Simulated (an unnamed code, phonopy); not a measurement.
# AlP: free energy at 0 K against volume, fitted and tested on a withheld row

The database entry behind the starting cell differs from later determinations by our own check (0.1 to 0.3 % short, probably kX units), so it need not match the best structure at ambient conditions.

System: AlP, 1 Al and 1 P in the cell, space group F-43m. From the study “AlP (F-43m): phonons against volume”.

Method: DFT LDA, scalar-relativistic, plane waves, PAW (unnamed code). Settings shared by all rows: cutoff 420 eV. The log warns that the k-mesh is coarse for the response calculation and asks for a check on a denser one.

Results; the value marked ? is withheld:

| volume (Å³/atom) | free energy at 0 K (meV/atom) |
| --- | --- |
| 19.455 | 7.46 |
| 19.756 | ? |
| 20.057 | 0.44 |
| 20.358 | 0.85 |
| 20.658 | 3.63 |
| 21.059 | 10.70 |

Fit the rows given and predict the free energy at 0 K at volume = 19.756 Å³/atom.

**Law.** Energy against volume follows the Birch–Murnaghan form, which is a polynomial in the Eulerian strain: second order (which fixes B′ at 4), a parabola in t = (V/20.358)^(−2/3) − 1. In symbols, E = c0 + c1 t + c2 t², with free energy at 0 K in meV/atom.

**Fit.** Least squares on 5 rows gives c0 = 0.85493, c1 = -165.04 and c2 = 12377.8.

| volume (Å³/atom) | t | computed | fit | computed − fit |
| --- | --- | --- | --- | --- |
| 19.455 | 0.030709 | 7.46 | 7.459 | 0.001 |
| 20.057 | 0.00998 | 0.44 | 0.441 | -0.001 |
| 20.358 | 0 | 0.85 | 0.855 | -0.005 |
| 20.658 | -0.0097051 | 3.63 | 3.622 | 0.008 |
| 21.059 | -0.022317 | 10.70 | 10.703 | -0.003 |

The slope vanishes at t = 0.006667, so the minimum lies at V = 20.358 × (1 + t)^(−3/2) = 20.16 Å³/atom. There B = V d²E/dV² = (4/9)(1 + t)² (d²E/dt²) / V = 88.6 GPa.

**Prediction.** At volume = 19.756 Å³/atom, t = 0.020213, so the law predicts 2.576 meV/atom. The computed value is 2.57 meV/atom, within one unit of its last digit of the prediction. The row lies between fitted rows, so this is an interpolation. The miss is of the size of the rounding of the printed values.

Measured cost of this study's runs, whether or not they are used above (unnamed code, LDA, AlP, 2 atoms, cutoff 420 eV), all on 4 threads of Arm Neoverse V1, shared host:

| run | k-mesh | q-mesh | runs | wall time |
| --- | --- | --- | --- | --- |
| SCF | 6×6×6 | – | 1 | 0.36 s |
| cell relaxation | 8×8×8 | – | 2 | 0.96 to 1.8 s each |
| DFPT phonons | 8×8×8 | 4×4×4 | 6 | 36 to 40 s each |
| SCF | 8×8×8 | – | 5 | 0.46 to 0.48 s each |

[Hosts, paths, dates, database ids (printed as entryN), source tags and the programs' standing remarks are cut or masked in the printed files.]

[A step with changed settings may run another functional than the one named; its input shows which.]
